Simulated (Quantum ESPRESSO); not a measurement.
# Bands by layer and vacuum level of monolayer SnO

How far below the vacuum do the levels of monolayer SnO lie, and where along the normal do they sit?

Main program and level: Quantum ESPRESSO 7.5; DFT, PBE, plane waves, ultrasoft GBRV pseudopotentials, scalar-relativistic, in the first sound run; inputs show where later runs differ.

This is a report of a sequence of runs, with most program output left out.

### 1. The structure

It takes space group P4/nmm (No. 129, tetragonal). Conventional cell: a = 3.799 Å, b = 3.799 Å, c = 4.841 Å, α = 90.00°, β = 90.00°, γ = 90.00°. Nearest to Sn lie 4 O at 2.22 Å. Nearest to O lie 4 Sn at 2.22 Å. Farther neighbours and most contacts between anions are not listed.

### 2. The crystal that the slab is cut from: self-consistent run

The crystal itself, as given and without relaxation, is the reference for what the surface changes.

scf.in

```
&control
  calculation = 'scf'
  prefix = 'pes'
  outdir = './tmp'
  pseudo_dir = './pp'
  tprnfor = .true.
  tstress = .true.
/
&system
  ibrav = 0
  nat = 4
  ntyp = 2
  ecutwfc = 40.0
  ecutrho = 200.0
  occupations = 'smearing'
  nbnd = 32
  smearing = 'fd'
  degauss = 0.00147
/
&electrons
  conv_thr = 4e-09
  mixing_beta = 0.5
  electron_maxstep = 120
/
ATOMIC_SPECIES
Sn 118.7100 sn_pbe_v1.4.uspp.F.UPF
O 15.9990 o_pbe_v1.2.uspp.F.UPF
CELL_PARAMETERS angstrom
 3.798600000 0.000000000 0.000000000
 0.000000000 3.798600000 0.000000000
 0.000000000 0.000000000 4.840800000
ATOMIC_POSITIONS crystal
Sn 0.000000000 0.500000000 0.763100000
Sn 0.500000000 0.000000000 0.236900000
O 0.500000000 0.500000000 0.000000000
O 0.000000000 0.000000000 0.000000000
K_POINTS automatic
8 8 6 0 0 0
```

The run is started by

```sh
$ OMP_NUM_THREADS=1 mpirun -n 8 pw.x -nk 8 -in scf.in > scf.out
```

The job ended after 9.5 s (8 MPI ranks of Arm Neoverse V2, shared host; 75 s of CPU time).

Numbers from this step:

```
free energy       : -5213.0422 eV
Fermi energy      : 10.13 eV
pressure          : 4.909 GPa
gap on the k-mesh : 0.07200 eV
```

The run ends at a pressure of 4.91 GPa, with forces up to 0.55 eV/Å.

### 3. The crystal that the slab is cut from: levels for the DOS

The levels for the density of states are solved on the fixed potential, without another SCF cycle.

nscf.in, as its differences from scf.in of step 2:

```diff
@@ -1,3 +1,3 @@
 &control
-  calculation = 'scf'
+  calculation = 'nscf'
   prefix = 'pes'
@@ -5,4 +5,3 @@
   pseudo_dir = './pp'
-  tprnfor = .true.
-  tstress = .true.
+  verbosity = 'high'
 /
@@ -23,2 +22,3 @@
   electron_maxstep = 120
+  diago_full_acc = .true.
 /
@@ -37,2 +37,2 @@
 K_POINTS automatic
-8 8 6 0 0 0
+10 10 8 0 0 0
```

The run is started by

```sh
$ OMP_NUM_THREADS=1 mpirun -n 8 pw.x -nk 8 -in nscf.in > nscf.out
```

It took 14 s on 8 MPI ranks.

Numbers from this step:

| Quantity | Value |
| --- | --- |
| Fermi energy | 10.14 eV |

### 4. Projected DOS and spectra

projwfc.x splits the states by atom and shell, which the spectra need, since each shell has its own cross section.

projwfc.in

```
&projwfc
  prefix = 'pes'
  outdir = './tmp'
  filpdos = 'pes'
  ngauss = 0
  degauss = 0.00735
  DeltaE = 0.05
  Emin = -19.86
  Emax = 22.14
/
```

The run is started by

```sh
$ OMP_NUM_THREADS=1 mpirun -n 8 projwfc.x -nk 8 -in projwfc.in > projwfc.out
```

Elapsed: 1.4 s, on 8 MPI ranks.

This step gave:

- zero of energy: valence-band maximum
- gap from the DOS mesh: 0.072 eV
- share of occupied states in no projected shell: 0.0032 of the occupied states in the window

Simulated valence spectra by photon energy, shown to 13 eV, since a deeper line would dwarf them at some energies; the 100 % can be that line's tail at the edge; this run's widths, added to any smearing of the DOS itself: Gaussian 0.15 eV, Lorentzian 0.05 eV. The intensity by binding energy, zero at the valence-band maximum; values in % of the maximum within 13 eV:

```csv
binding energy (eV),21.2 eV,60 eV,100 eV,1486.7 eV,5414.7 eV
-1.0,0.170,0.216,0.183,0.372,0.242
-0.5,0.261,0.308,0.278,0.560,0.419
0.0,3.09,3.30,3.48,7.65,7.62
0.5,6.74,6.86,7.30,16.7,16.4
1.0,12.4,11.4,12.1,32.4,31.0
1.5,15.4,14.2,15.1,38.9,37.2
2.0,30.9,27.6,28.9,66.2,61.7
2.5,47.8,44.0,45.2,76.2,67.5
3.0,86.3,86.7,86.6,41.1,24.8
3.5,71.1,70.9,70.9,36.0,20.6
4.0,77.7,77.2,77.0,40.1,21.8
4.5,67.7,68.3,68.0,31.8,15.3
5.0,69.6,69.0,68.9,37.0,19.5
5.5,83.2,81.6,82.0,55.7,34.3
6.0,78.5,77.0,77.2,62.7,41.5
6.5,48.0,46.6,46.8,45.2,31.2
7.0,21.3,22.8,24.6,44.7,38.3
7.5,12.6,14.4,15.8,29.7,26.9
8.0,26.4,29.3,31.4,56.0,54.0
8.5,39.7,43.4,45.7,82.8,82.3
9.0,31.9,34.1,35.4,61.4,61.2
9.5,1.09,1.33,1.25,2.50,2.09
10.0,0.366,0.579,0.453,1.14,0.702
10.5,0.222,0.444,0.298,0.923,0.457
11.0,0.157,0.397,0.233,0.868,0.363
11.5,-,0.382,0.199,0.875,0.322
12.0,-,0.386,0.182,0.917,0.306
12.5,-,0.402,0.174,0.986,0.306
```

The spectra weight each projected shell by its atomic cross section (Dirac–Hartree–Slater) and angular factor, for unpolarised light with the analyser at 90° from the beam. Broadening, on top of any smearing of the DOS itself: a Gaussian of 0.15 eV and a Lorentzian of 0.05 eV plus 0 times the binding energy (full widths). Curves are cut 10 eV under the photon energy, above any shell that the free atom's threshold puts out of reach, or at the lower edge of the window: 11.2 eV at 21.2 eV, 22.4 eV at 60 eV, 22.4 eV at 100 eV, 22.4 eV at 1486.7 eV and 22.4 eV at 5414.7 eV. Dipole terms alone, which is rough above 3 keV; no background, satellites or final-state effects.

Share of each shell in the spectrum's area (%), by photon energy:

| shell | 21.2 eV | 60 eV | 100 eV | 1486.7 eV | 5414.7 eV |
| --- | --- | --- | --- | --- | --- |
| Sn 4d | 0.0 | 86.0 | 51.5 | 90.3 | 77.6 |
| Sn 5s | 0.1 | 0.2 | 1.4 | 2.8 | 11.8 |
| Sn 5p | 7.4 | 0.1 | 0.3 | 1.6 | 4.4 |
| O 2s | 0.0 | 2.1 | 12.4 | 4.7 | 5.9 |
| O 2p | 92.6 | 11.6 | 34.4 | 0.7 | 0.2 |

### 5. Relaxation

System of this step: SnO. The cell holds 4 atoms: 2 Sn and 2 O. Cell: a = 3.799 Å, b = 3.799 Å, c = 17.294 Å, α = 90.0°, β = 90.0°, γ = 90.0°. It derives from SnO. How the cell was made: sheets cut from a layered crystal; 1 sheet. Regions: L1, 1 atom (1 Sn); L2, 2 atoms (2 O); L3, 1 atom (1 Sn). Vacuum lies along c.

The cut or typed positions aren't at rest, and spectra shift with geometry, so the relaxation comes first. A dispersion term is on.

relax.in

```
&control
  calculation = 'vc-relax'
  prefix = 'pes'
  outdir = './tmp'
  pseudo_dir = './pp'
  tprnfor = .true.
  nstep = 45
  forc_conv_thr = 0.00117
/
&system
  ibrav = 0
  nat = 4
  ntyp = 2
  ecutwfc = 40.0
  ecutrho = 200.0
  occupations = 'smearing'
  nbnd = 28
  smearing = 'fd'
  degauss = 0.00147
  vdw_corr = 'dft-d3'
  dftd3_version = 4
/
&electrons
  conv_thr = 4e-09
  mixing_beta = 0.3
  electron_maxstep = 120
  mixing_mode = 'local-TF'
/
&ions
/
&cell
  cell_dofree = '2Dxy'
/
ATOMIC_SPECIES
Sn 118.7100 sn_pbe_v1.4.uspp.F.UPF
O 15.9990 o_pbe_v1.2.uspp.F.UPF
CELL_PARAMETERS angstrom
 3.798600000 0.000000000 0.000000000
 0.000000000 3.798600000 0.000000000
 0.000000000 0.000000000 17.293571040
ATOMIC_POSITIONS crystal
Sn 0.500000000 0.000000000 0.566312823
O 0.500000000 0.500000000 0.500000000
O 0.000000000 0.000000000 0.500000000
Sn 0.000000000 0.500000000 0.433687177
K_POINTS automatic
6 6 1 0 0 0
```

The run is started by

```sh
$ OMP_NUM_THREADS=1 mpirun -n 8 pw.x -nk 4 -in relax.in > relax.out
```

Run time: 78 s. Hardware: 8 MPI ranks; 10 min of CPU time.

The steps of the relaxation:

```
step  energy less that of the first step (eV)  largest force (eV/Å)  volume (Å³)
   1                                   0.0000                0.8427       249.54
   2                                  -0.0264                0.4679       250.35
   3                                  -0.0386                0.0680       251.29
   4                                  -0.0390                0.0090       251.53
   5                                  -0.0390                0.0128       251.61
   6                                  -0.0391                0.0138       251.69
   7                                  -0.0391                0.0132       251.81
   8                                  -0.0394                0.0133       251.81
```

| cell as run | before | after | change |
| --- | --- | --- | --- |
| a (Å) | 3.799 | 3.816 | +0.5 % |
| b (Å) | 3.799 | 3.816 | +0.5 % |

The atoms that moved most (Å, along periodic axes as changes of fractional coordinates times the final cell, across vacuum about the mean position):

```
atom     dx     dy      dz  length
 Sn1  0.000  0.000   0.040   0.040
 Sn4  0.000  0.000  -0.040   0.040
```

The relaxed structure:

```xyz
4
Lattice="3.8159 0.0000 0.0000 0.0000 3.8159 0.0000 0.0000 0.0000 17.2936" Properties=species:S:1:pos:R:3
Sn    1.9079    0.0000    9.8331
O     1.9079    1.9079    8.6468
O     0.0000    0.0000    8.6468
Sn    0.0000    1.9079    7.4605
```

This step gave:

```
free energy       : -5213.5065 eV
Fermi energy      : -0.6234 eV
pressure          : 0.007000 GPa
gap on the k-mesh : 3.111 eV
```

The relaxation ends with a largest force of 0.013 eV/Å.

### 6. Self-consistent run

The self-consistent run comes first.

scf.in

```
&control
  calculation = 'scf'
  prefix = 'pes'
  outdir = './tmp'
  pseudo_dir = './pp'
  tprnfor = .true.
/
&system
  ibrav = 0
  nat = 4
  ntyp = 2
  ecutwfc = 40.0
  ecutrho = 200.0
  occupations = 'smearing'
  nbnd = 28
  smearing = 'fd'
  degauss = 0.00147
/
&electrons
  conv_thr = 4e-09
  mixing_beta = 0.3
  electron_maxstep = 120
  mixing_mode = 'local-TF'
/
ATOMIC_SPECIES
Sn 118.7100 sn_pbe_v1.4.uspp.F.UPF
O 15.9990 o_pbe_v1.2.uspp.F.UPF
CELL_PARAMETERS angstrom
 3.815896070 0.000000000 0.000000000
 0.000000000 3.815896070 0.000000000
 0.000000000 0.000000000 17.293571040
ATOMIC_POSITIONS crystal
Sn 0.500000000 0.000000000 0.568599570
O 0.500000000 0.500000000 0.500000000
O 0.000000000 0.000000000 0.500000000
Sn 0.000000000 0.500000000 0.431400430
K_POINTS automatic
8 8 1 0 0 0
```

The run is started by

```sh
$ OMP_NUM_THREADS=1 mpirun -n 8 pw.x -nk 8 -in scf.in > scf.out
```

The job ended after 19 s (8 MPI ranks; 2.6 min of CPU time).

Numbers from this step:

```
free energy       : -5212.9582 eV
Fermi energy      : -0.4259 eV
gap on the k-mesh : 3.051 eV
```

### 7. Planar potential and vacuum level

pp.x writes the bare plus Hartree potential and average.x takes its planar mean, whose flat part in the vacuum is the vacuum level.

pp.in

```
&inputpp
  prefix = 'pes'
  outdir = './tmp'
  filplot = 'v.dat'
  plot_num = 11
/
```

average.in

```
1
v.dat
1.0
400
3
3.779
```

The run is started by

```sh
$ OMP_NUM_THREADS=1 pp.x -in pp.in > pp.out
$ OMP_NUM_THREADS=1 average.x < average.in > average.out
```

The job ended after 1.8 s (1 MPI rank).

This step gave:

```yaml
ionisation_potential_upper_face: 5.416 eV
upper_vacuum_level_less_the_lowest_empty_level_kohn_sham_affinity: 2.365 eV
ionisation_potential_lower_face: 5.416 eV
```

From the valence-band maximum. The planar mean, electrostatic potential by z:

```csv
z (Å),"planar mean, electrostatic potential (eV)"
0,5.42
1,5.42
2,5.42
3,5.42
4,5.41
5,5.34
6,4.39
7,-4.86
8,-4.92
9,-5.44
10,-7.96
11,3.31
12,5.25
13,5.40
14,5.42
15,5.42
16,5.42
17,5.42
```

### 8. Projected DOS and spectra

projwfc.in

```
&projwfc
  prefix = 'pes'
  outdir = './tmp'
  filpdos = 'pes'
  ngauss = 0
  degauss = 0.00882
  DeltaE = 0.05
  Emin = -30.43
  Emax = 11.57
/
```

The run is started by

```sh
$ OMP_NUM_THREADS=1 mpirun -n 8 projwfc.x -in projwfc.in > projwfc.out
```

Elapsed: 0.92 s, on 8 MPI ranks.

Numbers from this step:

```
gap from the DOS mesh                          : 3.051 eV
share of occupied states in no projected shell : 0.003 of the occupied states in the window
```

The DOS has structure finer than the step of the table below, so its rows give means over 1 eV, whole bins alone (the curve runs from -20.9 to 6.40 eV). Peaks (eV: height): total -20.1: 62.4; O 2p -4.5: 2.7, -3.9: 2.41, -1.8: 2.61, -1.5: 2.56; Sn 5s -6.8: 2.14, -1.0: 0.898, -0.6: 1.31, -0.1: 1.25; Sn 5p 3.2: 3.75, 3.8: 2.17, 5.3: 3.33, 5.6: 3.41; O 2s -20.5: 1.22, -17.1: 2.23, -16.8: 2.47, -16.4: 1.59.

DOS against E, zero at the valence-band maximum; means over each step; values in states/eV/cell:

```
E (eV)   total     O 2p    Sn 5s    Sn 5p     O 2s    Sn 4d
   -20    18.6   0.0447   0.0100   0.0304    0.216     18.3
   -19  0.0922   1.5e-4   0.0130   0.0108   0.0652  0.00297
   -18    1.12  0.00679   0.0981    0.143    0.777   0.0980
   -17    2.15  0.00890   0.0412    0.237     1.62    0.240
   -16   0.630  0.00110  0.00125   0.0234    0.537   0.0651
   -15       0        0        0        0        0        0
   -14       0        0        0        0        0        0
   -13       0        0        0        0        0        0
   -12       0        0        0        0        0        0
   -11       0        0        0        0        0        0
   -10       0        0        0        0        0        0
    -9       0        0        0        0        0        0
    -8  0.0233   0.0128  0.00924  0.00109   1.5e-5        0
    -7    2.09     1.04    0.985   0.0409   0.0200  0.00409
    -6    1.01    0.479    0.463  0.00842   0.0519  0.00141
    -5    1.64     1.01    0.286    0.285   0.0498  0.00700
    -4    2.73     1.83    0.264    0.554   0.0523  0.00982
    -3    1.90     1.57  0.00780    0.276   0.0219  0.00874
    -2    2.25     1.79    0.126    0.278   0.0215  0.00754
    -1    2.58     1.41    0.563    0.573  0.00795  0.00381
     0    1.79    0.665    0.531    0.560   8.7e-4   7.4e-4
     1       0        0        0        0        0        0
     2       0        0        0        0        0        0
     3    1.90    0.186   0.0675     1.29    0.140  0.00113
     4    2.21    0.286    0.140     1.31    0.109  0.00144
     5    2.78    0.367    0.103     1.52   0.0603  0.00138
```

Simulated valence spectra by photon energy, shown to 13 eV, since a deeper line would dwarf them at some energies; the 100 % can be that line's tail at the edge; this run's widths, added to any smearing of the DOS itself: Gaussian 0.3 eV, Lorentzian 0.2 eV plus 0.03 an eV of depth. Intensity against binding energy, zero at the valence-band maximum; values in % of the maximum within 13 eV:

| binding energy (eV) | 21.2 eV | 60 eV | 400 eV | 1486.7 eV | 9251.7 eV |
| --- | --- | --- | --- | --- | --- |
| -1.0 | 2.76 | 3.83 | 5.50 | 5.88 | 3.36 |
| -0.5 | 7.28 | 7.99 | 11.5 | 12.8 | 9.91 |
| 0.0 | 53.4 | 49.4 | 73.4 | 88.3 | 83.1 |
| 0.5 | 46.6 | 43.0 | 73.2 | 96.2 | 94.1 |
| 1.0 | 72.6 | 70.9 | 83.3 | 77.0 | 66.4 |
| 1.5 | 99.9 | 99.9 | 95.9 | 61.2 | 41.7 |
| 2.0 | 82.9 | 84.2 | 77.1 | 41.9 | 22.3 |
| 2.5 | 78.4 | 80.5 | 71.3 | 33.9 | 12.6 |
| 3.0 | 73.0 | 74.5 | 67.8 | 35.1 | 13.6 |
| 3.5 | 81.3 | 82.0 | 79.1 | 47.8 | 24.4 |
| 4.0 | 92.4 | 93.1 | 99.6 | 72.0 | 46.7 |
| 4.5 | 86.1 | 87.4 | 95.5 | 70.9 | 45.9 |
| 5.0 | 44.7 | 47.6 | 58.3 | 48.7 | 35.2 |
| 5.5 | 24.3 | 28.9 | 45.0 | 44.6 | 39.0 |
| 6.0 | 24.5 | 29.5 | 46.2 | 48.0 | 45.0 |
| 6.5 | 39.0 | 45.2 | 69.2 | 75.1 | 77.2 |
| 7.0 | 45.4 | 51.9 | 75.9 | 83.0 | 87.0 |
| 7.5 | 18.1 | 22.6 | 32.4 | 34.4 | 30.9 |
| 8.0 | 4.97 | 9.00 | 14.0 | 15.2 | 8.92 |
| 8.5 | 2.45 | 6.67 | 11.0 | 12.1 | 4.78 |
| 9.0 | 1.57 | 6.12 | 10.4 | 11.6 | 3.44 |
| 9.5 | 1.13 | 6.09 | 10.6 | 11.9 | 2.87 |
| 10.0 | 0.870 | 6.32 | 11.2 | 12.6 | 2.63 |
| 10.5 | 0.696 | 6.73 | 12.1 | 13.6 | 2.55 |
| 11.0 | 0.573 | 7.30 | 13.3 | 15.0 | 2.59 |
| 11.5 | - | 8.03 | 14.8 | 16.7 | 2.73 |
| 12.0 | - | 8.96 | 16.7 | 18.8 | 2.95 |
| 12.5 | - | 10.1 | 19.0 | 21.4 | 3.27 |

Maxima picked by a test of local sharpness, so broad peaks and shoulders can be missing; peaks within 0.45 eV of a curve's cut are left out. Valence peaks, by row:

```csv
photon energy (eV),binding energy (eV),height (% of the maximum within 13 eV),main shell,its share (%)
21.2,6.822,50.35,O 2p,98.69
21.2,4.472,86.28,O 2p,92.74
21.2,3.922,93.74,O 2p,93.06
21.2,2.522,78.47,O 2p,96.55
21.2,1.522,100,O 2p,94.96
21.2,0.1221,57.99,O 2p,83.37
60,20.17,2743,Sn 4d,99.75
60,6.822,57.36,O 2p,86.89
60,4.472,87.56,O 2p,91.66
60,3.922,94.3,O 2p,92.79
60,2.522,80.53,O 2p,94.36
60,1.522,100,O 2p,95.25
60,0.1221,53.47,O 2p,90.7
400,20.17,4668,Sn 4d,99.19
400,17.02,352.6,O 2s,55.2
400,6.822,85.49,Sn 5s,43.14
400,5.522,45.12,O 2p,38.15
400,4.522,95.65,O 2p,61.04
400,3.972,100,O 2p,63.34
400,2.522,71.33,O 2p,77.69
400,1.472,96,O 2p,72.19
400,0.5221,73.37,Sn 5s,38.2
400,0.1221,81.52,O 2p,43.38
1487,20.17,5572,Sn 4d,99.49
1487,17.12,336,Sn 4d,55.83
1487,6.822,94.19,Sn 5s,78.28
1487,5.572,44.88,Sn 5s,61.28
1487,4.572,71.34,Sn 5s,31.18
1487,4.022,72.03,Sn 5p,32.35
1487,0.5221,96.43,Sn 5s,58.11
1487,0.1221,100,Sn 5s,54.88
9252,20.17,681.6,Sn 4d,98.82
9252,17.07,64.29,O 2s,50.39
9252,6.822,100,Sn 5s,96.72
9252,5.572,39.64,Sn 5s,91.01
9252,4.622,46.77,Sn 5s,63.6
9252,4.022,46.87,Sn 5s,61.39
9252,0.5221,94.39,Sn 5s,77.89
9252,0.1721,95.31,Sn 5s,75.97
```

The intensity has structure finer than the step of the table below, so its rows give means over 1 eV, whole bins alone (the curve runs from -20.9 to 1.40 eV). Peaks (eV: height): O K -6.8: 52.8, -3.9: 91.7, -1.5: 99.9, -0.1: 52.2; O K, E along x -6.9: 52.3, -4.6: 83.1, -1.5: 141; O K, E along y -6.9: 52.3, -4.6: 83.1, -1.5: 141; O K, E along z -6.8: 54.9, -3.9: 146, -0.1: 123.

Shapes are the site's partial DOS without matrix elements, which overweights lines from ligand s bands. Intensity against emission energy less the core level's binding energy, zero at the valence-band maximum; means over each step; values in % of the unpolarised maximum:

| emission energy less the core level's binding energy (eV) | O K | O K, E along x | O K, E along y | O K, E along z |
| --- | --- | --- | --- | --- |
| -20 | 1.30 | 1.37 | 1.37 | 1.15 |
| -19 | 0.371 | 0.412 | 0.412 | 0.289 |
| -18 | 0.418 | 0.547 | 0.547 | 0.160 |
| -17 | 0.472 | 0.631 | 0.631 | 0.155 |
| -16 | 0.259 | 0.309 | 0.309 | 0.157 |
| -15 | 0.203 | 0.216 | 0.216 | 0.176 |
| -14 | 0.228 | 0.237 | 0.237 | 0.210 |
| -13 | 0.280 | 0.289 | 0.289 | 0.261 |
| -12 | 0.363 | 0.376 | 0.376 | 0.339 |
| -11 | 0.504 | 0.524 | 0.524 | 0.463 |
| -10 | 0.772 | 0.814 | 0.814 | 0.689 |
| -9 | 1.45 | 1.57 | 1.57 | 1.21 |
| -8 | 6.25 | 7.58 | 7.58 | 3.58 |
| -7 | 40.5 | 43.2 | 43.2 | 35.1 |
| -6 | 27.3 | 31.3 | 31.3 | 19.5 |
| -5 | 48.3 | 51.3 | 51.3 | 42.3 |
| -4 | 85.6 | 66.1 | 66.1 | 125 |
| -3 | 75.9 | 61.7 | 61.7 | 104 |
| -2 | 86.2 | 105 | 105 | 49.2 |
| -1 | 67.7 | 91.2 | 91.2 | 20.8 |
| 0 | 33.5 | 14.6 | 14.6 | 71.3 |

Sums over each group's atoms; left-over states aren't shared out by site. Site centres, by row:

```
  group  element  shell  occupied states  centre of occupied part (eV)  centre up to the window's top (eV)
layer 1       Sn     4d            9.998                        -20.09                              -20.08
layer 1       Sn     5s            1.699                        -4.695                              -3.647
layer 1       Sn     5p            1.517                        -4.604                               1.556
layer 2        O     2s            3.583                        -16.66                              -14.89
layer 2        O     2p            9.866                        -3.386                              -2.487
layer 3       Sn     4d            9.998                        -20.09                              -20.08
layer 3       Sn     5s            1.699                        -4.695                              -3.647
layer 3       Sn     5p            1.517                        -4.604                               1.556
```

The spectra weight each projected shell by its atomic cross section (Dirac–Hartree–Slater) and angular factor, for unpolarised light with the analyser at 60° from the beam. Broadening, on top of any smearing of the DOS itself: a Gaussian of 0.3 eV and a Lorentzian of 0.2 eV plus 0.03 times the binding energy (full widths). Each atom is damped by exp[−depth/(λ cos θ)], θ = 0° from the normal, λ from the universal curve. Curves are cut 10 eV under the photon energy, above any shell that the free atom's threshold puts out of reach, or at the lower edge of the window: 11.2 eV at 21.2 eV, 20.9 eV at 60 eV, 20.9 eV at 400 eV, 20.9 eV at 1486.7 eV and 20.9 eV at 9251.7 eV. Dipole terms alone, which is rough above 3 keV; no background, satellites or final-state effects.

How the area divides among the shells (%):

```csv
shell,21.2 eV,60 eV,400 eV,1486.7 eV,9251.7 eV
Sn 4d,0.0,86.1,84.8,89.4,62.9
Sn 5s,0.1,0.2,1.8,3.2,24.1
Sn 5p,6.2,0.1,0.8,1.7,6.3
O 2s,0.0,1.9,7.6,4.9,6.5
O 2p,93.7,11.7,5.0,0.9,0.2
```

Cross sections used, in Mb an electron:

| shell | 21.2 eV | 60 eV | 400 eV | 1486.7 eV | 9251.7 eV |
| --- | --- | --- | --- | --- | --- |
| Sn 4d | - | 4.0 | 0.054 | 0.0037 | 1.0e-5 |
| Sn 5s | 0.0091 | 0.050 | 0.0053 | 6.1e-4 | 1.8e-5 |
| Sn 5p | 0.64 | 0.028 | 0.0029 | 3.7e-4 | 5.4e-6 |
| O 2s | - | 0.41 | 0.023 | 9.4e-4 | 4.8e-6 |
| O 2p | 2.7 | 0.89 | 0.0053 | 6.3e-5 | 5.3e-8 |

[end of part 1 of 2]

[Logs are printed without paths, hosts, clocks, repeated set-up lines and the standing remarks that a program may print on its own settings, such as how far it seeks lower states.]

[Hosts, paths, dates, database ids (printed as entryN), source tags and the programs' standing remarks are cut or masked in the printed files.]

[Maps of the electrostatic potential energy from the unnamed code leave out the sawtooth potential of an applied field or a dipole correction, so their vacuum need not be flat; work functions include it.]
